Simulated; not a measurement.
# ZrO2 (P2_1/c): spin-orbit coupling beyond the local functionals

Wanted: gaps of ZrO2 (P2_1/c) with and without spin-orbit coupling, with cost.

Calculated with an electronic-structure code; density functionals with and without spin-orbit coupling, plane waves, PAW.

**What was measured.**

- Gap 4.61 eV: direct optical gap from Tauc plot, main transition; UV-vis diffuse reflectance, Tauc plot; powder (white zirconia pyrolysed in air at 900 C, about 1% tetragonal, some free carbon) (“Dominating role of crystal structure over defect chemistry in black and white zirconia on visible light photocatalytic activity”, 2018, pmc:5882956).

- Gap 4.85 eV: direct optical gap from Tauc plot, main transition; UV-vis diffuse reflectance, Tauc plot; powder (white zirconia pyrolysed in air at 1400 C, pure monoclinic) (“Dominating role of crystal structure over defect chemistry in black and white zirconia on visible light photocatalytic activity”, 2018, pmc:5882956).

## (1) Starting point

It takes space group P2_1/c (No. 14, monoclinic). Conventional cell: a = 5.149 Å, b = 5.202 Å, c = 5.323 Å, α = 90.00°, β = 99.16°, γ = 90.00°. Zr has 7 O at 2.05 to 2.27 Å nearest. Nearest to O lie 4 Zr at 2.15 to 2.27 Å. O has 3 Zr at 2.05 to 2.16 Å nearest. Farther neighbours and most contacts between anions are not listed.

The cell and positions come from the Crystallography Open Database and are kept as given unless a step says otherwise. The default PAW set here is soft_2. Its files were made with PBE.

## (2) HSE06, 2×2×2 mesh

This step: DFT, HSE06, plane waves, PAW.

input.yaml reads:

```yaml
crystal:
  lattice:
    - [5.1487, 0.0, 0.0]
    - [0.0, 5.2023, 0.0]
    - [-0.8477618041, 0.0, 5.2551587544]
  atoms:
    - { symbol: Zr, position: [0.2762, 0.0397, 0.209] }
    - { symbol: Zr, position: [0.7238, 0.5397, 0.291] }
    - { symbol: Zr, position: [0.7238, 0.9603, 0.791] }
    - { symbol: Zr, position: [0.2762, 0.4603, 0.709] }
    - { symbol: O, position: [0.449, 0.7559, 0.4792] }
    - { symbol: O, position: [0.551, 0.2559, 0.0208] }
    - { symbol: O, position: [0.551, 0.2441, 0.5208] }
    - { symbol: O, position: [0.449, 0.7441, 0.9792] }
    - { symbol: O, position: [0.0694, 0.3315, 0.3463] }
    - { symbol: O, position: [0.9306, 0.8315, 0.1537] }
    - { symbol: O, position: [0.9306, 0.6685, 0.6537] }
    - { symbol: O, position: [0.0694, 0.1685, 0.8463] }
kpoints:
  mp_grid: { grid: [2, 2, 2] }
  band_path:
    path:
      - [0.0, 0.0, 0.0]
      - [0.0, 0.5, 0.0]
      - [0.0, 0.5, 0.5]
      - [0.0, 0.0, 0.5]
      - [-0.5, 0.0, 0.5]
      - [-0.5, 0.5, 0.5]
      - [-0.5, 0.5, 0.0]
      - [-0.5, 0.0, 0.0]
    npoints: 1
hamiltonian:
  xc: hse06
scf:
  occupations: { method: fixed }
  n_extra_bands: 8
output:
  eigenvalues: true
  write_density: true
  write_potential: true
  elf: true
  volumetric_format: npy
```

On the command line:

```bash
dft run input.yaml --threads 3 --pin off --max-ram 92160MiB --backend cuda --events-out ev --progress --plain --runs-dir out --devices 1 --max-vram 13GiB
```

Numbers of over 12 decimals in the logs are rounded to 6 here.

The log of the run:

```text
scf.n_extra_bands = 8 over 48 filled bands (N_el = 96.0): the run solves 56 bands
exact exchange: scf.exx.singularity resolves to wigner_seitz, which cuts the screened interaction at the faces of the exchange supercell's Wigner-Seitz cell, so that each pair interacts once, at the shortest of its separations (the periodic images that this leaves out come, for a point-like exchange hole, to about 0.005 eV on a filled level). The cut falls within the interaction's reach, and what an exchange supercel [...]
GPUs: using 1 of 1 available (devices: 1).
Engine: dft, x86_64-unknown-linux-gnu
Pseudopotentials: kind: paw
Pseudopotential: Zr, paw, valence charge 12, recommended cutoff 420 eV (normal), Zr.paw
Pseudopotential: O, paw, valence charge 6, recommended cutoff 420 eV (normal), O.paw
Functional definition: HSE06
  parameter a = 0.25
  parameter omega = 0.11/bohr
  exchange = pbe_x - a*pbe_x_sr(omega) + a*exact_x_sr(omega)
  correlation = pbe_c
davidson cushion auto → on  (no smearing: the cushion is to keep the highest requested band from converging to the state above it; pin scf.eigensolver.cushion to override)
device memory: the entry about to start is reckoned to put 2.3 GiB on a device that reports 59.8 GiB free (of which the cap on the GPU budget leaves the run 13.0 GiB)
GPU FFT provider: cuFFT
GPU libraries: cuBLAS 13.8.2, cuFFT 12.4.0, cuSOLVER 12.3.4
Crystal: 12 atoms, lattice volume = 140.760 Å³
Basis set: ecut = 420 eV, 2755 PW (Γ)
Bands: 56, of which v1, the nominal top of the filled ones, is band 48 counted from 1 (47 counted from 0)
Symmetry: 4 space group operations
Space group: P21/c (ITA 14), of the structure as read, at distance tolerance 5.2e-5 Å
k-points: 8
Non-local potential: Zr, projectors of the file, l = 0: 3, l = 1: 2, l = 2: 2, l = 3: 2
Non-local potential: O, projectors of the file, l = 0: 2, l = 1: 2, l = 2: 1
PAW form: soft (Blöchl's): semilocal exchange-correlation on the pseudo side does not see the compensation charge
PAW frozen core: Zr, regenerated for the run's functional, and the local potential with it (the file was generated under x = pbe(κ = 0.804, μ = 0.219515), c = pbe(β = 0.066725))
PAW frozen core: O, regenerated for the run's functional, and the local potential with it (the file was generated under x = pbe(κ = 0.804, μ = 0.219515), c = pbe(β = 0.066725))
PAW one-centre angular grid: Zr, 590 points (default); XC on 64 Gauss nodes
PAW one-centre angular grid: O, 110 points (default); XC on 96 Gauss nodes
Initial density: superposition of atomic densities (neutral atoms: chi_scale 0, normalization atom), corrected by the library's trained network
Initial wavefunctions: pseudopotential atomic-orbital guess
GPU buffer pool allocated for 46656 grid points (all kernels)
[...]
Frozen-core exchange: fock
SCF iter   1: F=—  HF=-21304.702093 eV  |F-HF|=—  |Δ(HF+E_count)|=         —  Δρ=2.19e-4  dr2=6.62e-5  ethr=6.93e-7  ⟨swp⟩=3.2  Hψ=1026  notcnv=0
preconditioner: auto → none  [insulator: Δε(μ)=5.224 eV  Ē_g=18.676 eV  n_scr=34 (ndim 8)  ℏωp=29.4 eV  f_vac=0.030]
iter 2 solved again at ethr=3.48e-10 eV; its pass at ethr=6.73e-8 eV (dr2=3.34e-7 eV) is discarded
SCF iter   2: F=—  HF=-21304.702072 eV  |F-HF|=—  |Δ(HF+E_count)|=   2.03e-5  Δρ=2.52e-5  dr2=9.32e-7  ethr=3.48e-10  ⟨swp⟩=4.1  Hψ=2715  notcnv=0
SCF iter   3: F=—  HF=-21304.702077 eV  |F-HF|=—  |Δ(HF+E_count)|=   4.53e-6  Δρ=2.40e-5  dr2=7.82e-7  ethr=3.35e-10  ⟨swp⟩=6.0  Hψ=1389  notcnv=0  defer=2
SCF iter   4: F=-21304.702077 eV  HF=-21304.702077 eV  |F-HF|=3.18e-8  |Δ(HF+E_count)|=   2.22e-7  Δρ=5.78e-6  dr2=4.86e-8  ethr=3.35e-10  ⟨swp⟩=4.0  Hψ=1356  notcnv=0
SCF 3 converged in 4 iterations: F = -21304.702077 eV  dr2 = 4.86e-8
hybrid outer 2: dexx = +5.491e-6 eV, tail = 1.23e-7 eV, Δε = 3.61e-3 eV (about 1.27e-4 eV left of the loop's levels)
device memory: the entry about to start is reckoned to put 0.9 GiB on a device that reports 53.9 GiB free (of which the cap on the GPU budget leaves the run 13.0 GiB)
NSCF: frozen V_eff on 8 k-points
hybrid SCF converged: 2 outer / 11 inner (+3 warm-up), last move |dexx| = 5.49e-6 eV, tail = 1.23e-7 eV
Stability not checked: this state was not tested for a lower state beside it, because the functional holds exact exchange (a hybrid, or Hartree-Fock), whose exchange loop this test does not read (fock_operator; see scf.lower_state_search)
Free energy (F): -21304.702077 eV
Frozen-core exchange: fock
Harris-Foulkes:  -21304.702077 eV  (|F-HF|=3.18e-8)
Internal energy: -21304.702077 eV  (E = F + TS)
E sigma→0 (E₀):  -21304.702077 eV
Fermi energy:    9.503451 eV
--- Per-component energies (eV) ---
  E_band       = -553.133933
  E_kinetic    = 2756.289740
  E_local      = -5064.688560  (includes V_loc(G=0)·N_el)
  E_nonlocal   = 670.719770
  E_hartree    = 1701.059526
  E_xc         = -1000.146978
  E_vxc        = -1217.274232  (∫ρ·V_xc dr)
  E_exx        = -283.500284  (= α·E_x^exact, valence–valence)
  E_paw        = -13047.475108  (= ΣΔE_a)
  E_vpaw       = -533.323319  (= ΣTr[D̂ρ^β])
  E_aug_tail   = 0.019783  (compensation charges beyond the density's cutoff)
  E_ewald      = -7035.190292
  E_core_change = -1.789676  (= ΣΔE_core)
  E_smearing   = -0.000000  (= −TS)
  E_closure    = -0.000000  (closes the sum)
  Σ components = -21304.702077   (vs F -21304.702077, Δ=0.00e0)
--- Band table (eV; the first three rows and the last of 8) ---
  k-point 0: bands = [... 44 lower, 8.8743, 8.9525, 9.2520, 9.5035, 15.1166, 15.5332, 15.7795, 16.1188, ... 4 higher]
  k-point 1: bands = [... 44 lower, 8.6513, 8.6513, 9.0003, 9.0003, 15.3540, 15.3540, 15.7048, 15.7048, ... 4 higher]
  k-point 2: bands = [... 44 lower, 8.6341, 8.6341, 9.0175, 9.0175, 15.6327, 15.6327, 16.0668, 16.0668, ... 4 higher]
  k-point 7: bands = [... 44 lower, 8.4237, 8.4237, 8.7473, 8.7473, 15.1793, 15.1793, 15.7499, 15.7499, ... 4 higher]
```

Wall time 21 s (1 × NVIDIA H100 80GB HBM3 (shared by 6 runs) with 3 threads of AMD EPYC 7R13 (Zen 3), shared host); peak memory 1.2 GiB; 22 s of CPU time.

The column dr2 measures how far the density is from self-consistency, as an energy; F and HF (Harris–Foulkes) agree once it is small.

Numbers from this step:

```yaml
gap: 5.219 eV
valence_top_at: Γ
conduction_bottom_at: Y_2
least_direct_gap: 5.295 eV
exact_exchange_fraction: 0.25
```

The gap is indirect, with the least direct gap 0.08 eV higher.

## (3) HSE06+SOC, 2×2×2 mesh

Spin-orbit coupling can split or shift the edges; a non-collinear run measures by how much.

This step: DFT, HSE06 with spin-orbit coupling, plane waves, PAW.

Changes to input.yaml since step 2:

```diff
@@ -35,8 +35,7 @@
   occupations: { method: fixed }
-  n_extra_bands: 8
+  n_extra_bands: 16
+magnetization:
+  noncollinear: true
+  spin_orbit: true
 output:
   eigenvalues: true
-  write_density: true
-  write_potential: true
-  elf: true
-  volumetric_format: npy
```

The log of the run:

```text
[...]
GPUs: using 1 of 1 available (devices: 1).
[...]
non-collinear run that drives no moment, with spin-orbit: no starting moment large enough to seed its density (crystal.atoms[].spin), no starting occupations that ask for one, no magnetisation constraint and no magnetic field, so the semilocal B_xc is pinned to zero
[...]
GPU FFT provider: cuFFT
GPU libraries: cuBLAS 13.8.2, cuFFT 12.4.0, cuSOLVER 12.3.4
Crystal: 12 atoms, lattice volume = 140.760 Å³
Basis set: ecut = 420 eV, 2755 PW (Γ)
Bands: 112, of which v1, the nominal top of the filled ones, is band 96 counted from 1 (95 counted from 0)
Symmetry: 4 space group operations + 4 with time reversal
[...]
k-points: 8
Projection manifold: j_resolved (fully-relativistic pseudo-atomic orbitals)
[...]
GPU buffer pool allocated for 46656 grid points (all kernels)
[...]
SCF iter   1: F=—  HF=-21299.829858 eV  |F-HF|=—  |Δ(HF+E_count)|=         —  Δρ=5.60e-2  dr2=4.48e0  dr2_m=0.00e0 (ungated)  ethr=1.00e-1  |M|=0.00e0 ∫|m|=0.00e0 μB  |m|>n=0.0e0 m-floor=0.0e0 τ_xc=0.0e0  β_m=0.30  ⟨swp⟩=3.0  Hψ=3537  notcnv=0
[...]
SCF iter   6: F=-21299.476275 eV  HF=-21299.476393 eV  |F-HF|=1.18e-4  |Δ(HF+E_count)|=   3.34e-3  Δρ=5.28e-4  dr2=2.72e-4  dr2_m=0.00e0 (ungated)  ethr=2.04e-5  |M|=0.00e0 ∫|m|=0.00e0 μB  |m|>n=0.0e0 m-floor=0.0e0 τ_xc=0.0e0  ⟨swp⟩=3.0  Hψ=2292  notcnv=0
SCF 1 stopped early in 6 iterations: F = -21299.476275 eV  dr2 = 2.72e-4
[...]
GPU FFT provider: cuFFT
GPU libraries: cuBLAS 13.8.2, cuFFT 12.4.0, cuSOLVER 12.3.4
Projection manifold: j_resolved (fully-relativistic pseudo-atomic orbitals)
[...]
GPU buffer pool allocated for 46656 grid points (all kernels)
[...]
Frozen-core exchange: fock
SCF iter   1: F=—  HF=-21300.998056 eV  |F-HF|=—  |Δ(HF+E_count)|=         —  Δρ=1.30e-2  dr2=3.79e-1  dr2_m=0.00e0 (ungated)  ethr=2.83e-6  |M|=0.00e0 ∫|m|=0.00e0 μB  |m|>n=0.0e0 m-floor=0.0e0 τ_xc=0.0e0  β_m=0.30  ⟨swp⟩=7.0  Hψ=4701  notcnv=0
[...]
SCF iter   6: F=-21300.931604 eV  HF=-21300.931621 eV  |F-HF|=1.72e-5  |Δ(HF+E_count)|=   1.12e-3  Δρ=1.87e-4  dr2=2.91e-5  dr2_m=0.00e0 (ungated)  ethr=1.65e-7  |M|=0.00e0 ∫|m|=0.00e0 μB  |m|>n=0.0e0 m-floor=0.0e0 τ_xc=0.0e0  ⟨swp⟩=4.6  Hψ=2996  notcnv=0
SCF 2 stopped early in 6 iterations: F = -21300.931604 eV  dr2 = 2.91e-5
[...]
hybrid outer 1: dexx = +7.428e-2 eV, tail = 1.33e-4 eV
GPU FFT provider: cuFFT
GPU libraries: cuBLAS 13.8.2, cuFFT 12.4.0, cuSOLVER 12.3.4
Projection manifold: j_resolved (fully-relativistic pseudo-atomic orbitals)
GPU buffer pool allocated for 46656 grid points (all kernels)
[...]
Frozen-core exchange: fock
SCF iter   1: F=—  HF=-21300.931234 eV  |F-HF|=—  |Δ(HF+E_count)|=         —  Δρ=1.16e-4  dr2=1.62e-5  dr2_m=0.00e0 (ungated)  ethr=6.95e-7  |M|=0.00e0 ∫|m|=0.00e0 μB  |m|>n=0.0e0 m-floor=0.0e0 τ_xc=0.0e0  β_m=0.30  ⟨swp⟩=3.5  Hψ=2088  notcnv=0
[...]
SCF iter   5: F=-21300.931231 eV  HF=-21300.931231 eV  |F-HF|=3.57e-10  |Δ(HF+E_count)|=   8.25e-8  Δρ=1.66e-6  dr2=6.46e-9  dr2_m=0.00e0 (ungated)  ethr=2.93e-10  |M|=0.00e0 ∫|m|=0.00e0 μB  |m|>n=0.0e0 m-floor=0.0e0 τ_xc=0.0e0  ⟨swp⟩=3.0  Hψ=2512  notcnv=0
SCF 3 converged in 5 iterations: F = -21300.931231 eV  dr2 = 6.46e-9
[...]
NSCF: frozen V_eff on 8 k-points
[...]
Magnetization: |M| = 0.0000 μB,  M = (+0.0000, +0.0000, +0.0000) μB
Absolute magnetization: 0.0000 μB (∫|m|)
  site 0: m = (+0.0000, +0.0000, +0.0000) μB, |m| = 0.0000 μB  (R = 0.85 Å)
  site 1: m = (+0.0000, +0.0000, +0.0000) μB, |m| = 0.0000 μB  (R = 0.85 Å)
  site 2: m = (+0.0000, +0.0000, +0.0000) μB, |m| = 0.0000 μB  (R = 0.85 Å)
  site 3: m = (+0.0000, +0.0000, +0.0000) μB, |m| = 0.0000 μB  (R = 0.85 Å)
  site 4: m = (+0.0000, +0.0000, +0.0000) μB, |m| = 0.0000 μB  (R = 0.89 Å)
  site 5: m = (+0.0000, +0.0000, +0.0000) μB, |m| = 0.0000 μB  (R = 0.89 Å)
  site 6: m = (+0.0000, +0.0000, +0.0000) μB, |m| = 0.0000 μB  (R = 0.89 Å)
  site 7: m = (+0.0000, +0.0000, +0.0000) μB, |m| = 0.0000 μB  (R = 0.89 Å)
  site 8: m = (+0.0000, +0.0000, +0.0000) μB, |m| = 0.0000 μB  (R = 0.85 Å)
  site 9: m = (+0.0000, +0.0000, +0.0000) μB, |m| = 0.0000 μB  (R = 0.85 Å)
  site 10: m = (+0.0000, +0.0000, +0.0000) μB, |m| = 0.0000 μB  (R = 0.85 Å)
  site 11: m = (+0.0000, +0.0000, +0.0000) μB, |m| = 0.0000 μB  (R = 0.85 Å)
Free energy (F): -21300.931231 eV
Frozen-core exchange: fock
[...]
Internal energy: -21300.931231 eV  (E = F + TS)
E sigma→0 (E₀):  -21300.931231 eV
Fermi energy:    9.504299 eV
[...]
--- Band table (eV; the first three rows and the last of 8) ---
  k-point 0: bands = [... 92 lower, 9.2567, 9.2567, 9.5043, 9.5043, 15.1182, 15.1182, 15.5352, 15.5352, ... 12 higher]
  k-point 1: bands = [... 92 lower, 9.0021, 9.0021, 9.0021, 9.0021, 15.3550, 15.3550, 15.3550, 15.3550, ... 12 higher]
  k-point 2: bands = [... 92 lower, 9.0192, 9.0192, 9.0192, 9.0192, 15.6331, 15.6331, 15.6331, 15.6331, ... 12 higher]
  k-point 7: bands = [... 92 lower, 8.7331, 8.7331, 8.7679, 8.7679, 15.1764, 15.1764, 15.1840, 15.1840, ... 12 higher]
```

The job ended after 82 s (1 × NVIDIA H100 80GB HBM3 (shared by 6 runs) with 3 threads; peak memory 1.7 GiB).

This step gave:

```yaml
gap: 5.220 eV
valence_top_at: Γ
conduction_bottom_at: Y_2
least_direct_gap: 5.295 eV
exact_exchange_fraction: 0.25
```

The gap is that of HSE06.

## (4) Together

Times are wall times on 1 × NVIDIA H100 80GB HBM3 (shared by 6 runs) with 3 threads of AMD EPYC 7R13 (Zen 3), shared host, good to a factor of about two.

```
level  gap (eV)  with coupling (eV)  change (eV)  time  with coupling
HSE06      5.22                5.22       +0.001  21 s           82 s
```

## (5) Results

| Item | Value |
| --- | --- |
| HSE06 | 5.22 eV |
| HSE06+SOC | 5.22 eV |

Spin-orbit coupling changes the gap by +0.001 eV and the least direct gap by +0.001 eV. Against experiment, by HSE06+SOC: the direct gap of 5.30 eV lies +0.69 eV from the measured 4.61 eV (direct, 2018); the direct gap of 5.30 eV lies +0.45 eV from the measured 4.85 eV (direct, 2018). An exciton line or allowed optical edge lies below the quasiparticle gap by the binding energy; a forbidden edge can push the onset above it. The lattice is static and excitons are left out.

[Paths, hosts, dates, memory and timing lines, banners, echoed tables and standing remarks are left out of the program output.]

[Logs are printed without paths, hosts, clocks, repeated set-up lines and the standing remarks that a program may print on its own settings, such as how far it seeks lower states.]

[Runs of the session that timed out or met a known fault of the program may be left out.]

[Cells called generated may have been cut or substituted from an entry of the Crystallography Open Database or the Materials Project.]

[Hosts, paths, dates, database ids (printed as entryN), source tags and the programs' standing remarks are cut or masked in the printed files.]
